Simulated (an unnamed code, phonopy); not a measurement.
Computed results, one entry a study.

```cif
data_inas
_symmetry_space_group_name_H-M 'F-43m'
_symmetry_Int_Tables_number 216
_cell_length_a 6.0260
_cell_length_b 6.0260
_cell_length_c 6.0260
_cell_angle_alpha 90.000
_cell_angle_beta 90.000
_cell_angle_gamma 90.000
_cell_volume 218.82
loop_
_atom_site_label
_atom_site_type_symbol
_atom_site_symmetry_multiplicity
_atom_site_Wyckoff_symbol
_atom_site_fract_x
_atom_site_fract_y
_atom_site_fract_z
_atom_site_occupancy
In1 In 4 a 0.00000 0.00000 0.00000 1
As1 As 4 d 0.25000 0.25000 0.75000 1
_calc_subject 'Grüneisen parameters and expansion of InAs (F-43m)'
_calc_method 'DFT LDA, scalar-relativistic, plane waves, PAW'
_calc_program 'unnamed code and phonopy 4.10.0'
_calc_settings_of_one_run 'cutoff 420 eV, 12×12×12 k-mesh, Methfessel-Paxton occupations, smearing width 0.15 eV, 4×4×4 q-mesh'
_calc_cost '14 runs, 29 min in all on 4 threads of Arm Neoverse V2, shared host (the runs of this entry)'
_calc_notes 'The database entry behind the starting cell differs from later determinations by our own check (about 0.4 % short). The program’s warnings: phonon interpolation lacks dipole term, phonon interpolation lacks quadrupole term and unresolved pair at count. The fit leaves out the electrons’ free energy, which adds to C_P and to the expansion of a metal at high temperature. This functional closes the gap of a crystal that is a semiconductor, so the runs use smearing; on a Γ-centred mesh partly filled states at the band edge can then soften the optical modes and make the results hang on the k-mesh, which was not tested here.'
_calc_volume_expansion_coefficient_at_300_k '15.26 1e-6/K'
_calc_isothermal_bulk_modulus_at_300_k '57.16 GPa'
_calc_c_p_at_300_k '23.83 J/mol-atom/K'
_calc_grueneisen_parameter_at_300_k '0.609'
_calc_mean_mode_grueneisen_parameter_at_300_k '0.585'
```

[Logs are printed without paths, hosts, clocks, repeated set-up lines and the standing remarks that a program may print on its own settings, such as how far it seeks lower states.]

[Hosts, paths, dates, database ids (printed as entryN), source tags and the programs' standing remarks are cut or masked in the printed files.]

[A step with changed settings may run another functional than the one named; its input shows which.]
